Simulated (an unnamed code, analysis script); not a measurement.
Entries from a set of simulations; values are calculated unless marked as measured.

**Easy axis and orbital moments of a MnIn2Se2S2 monolayer**

The cell holds 7 atoms: 1 Mn, 2 Se, 2 S and 2 In. Cell: a = 4.074 Å, b = 4.073 Å, c = 24.771 Å, α = 90.0°, β = 90.0°, γ = 120.0°. It derives from MnIn2Se2S2. One layer cut from the bulk crystal, 15 Å of vacuum. Vacuum lies along c.

* method: LDA with U = 4 eV on Mn d, PAW (library files); spinors with self-consistent spin–orbit coupling, one run a direction (and 3 further levels or steps)
* program: the unnamed code and analysis script 1
* settings of one run: cutoff 420 eV, 4×4×1 k-mesh, Methfessel-Paxton occupations, smearing width 0.02 eV, starting moments 4.26 0 0 0 0 0 0 μB
* cost: 13 runs, 24 min in all on 2 threads of Arm Neoverse V2, shared host (the runs of this entry)
* notes: The program’s warnings: structure snapped to symmetry. The size of the anisotropy is not settled between the levels. Summed by tetrahedra, the force-theorem run makes normal easiest, so the sums over k are not converged. All of this holds for the ferromagnetic order, the only one run; whether the real compound orders so, or at all, is not tested, and the easy axis hangs on it. The cell was taken as built, with atoms unrelaxed.
* easy direction among those tried, spin–orbit part: not resolved
* hardest less easiest direction, mesh 4x4x1: 0.842 meV a cell of 7 atoms
* orbital moment of Mn no. 1 along its axis, moments in plane, across a: 0.0109 μB

The easy direction is not settled; the finest level favours in plane, along a and in plane, across a, by 0.842 meV a cell against the hardest one tried, on the mesh 4x4x1. E(in plane, along a) − E(normal) runs from -1.01 to -0.842 meV over the levels, while their cost spans 2.6 to 22 core minutes.

[Hosts, paths, dates, database ids (printed as entryN), source tags and the programs' standing remarks are cut or masked in the printed files.]
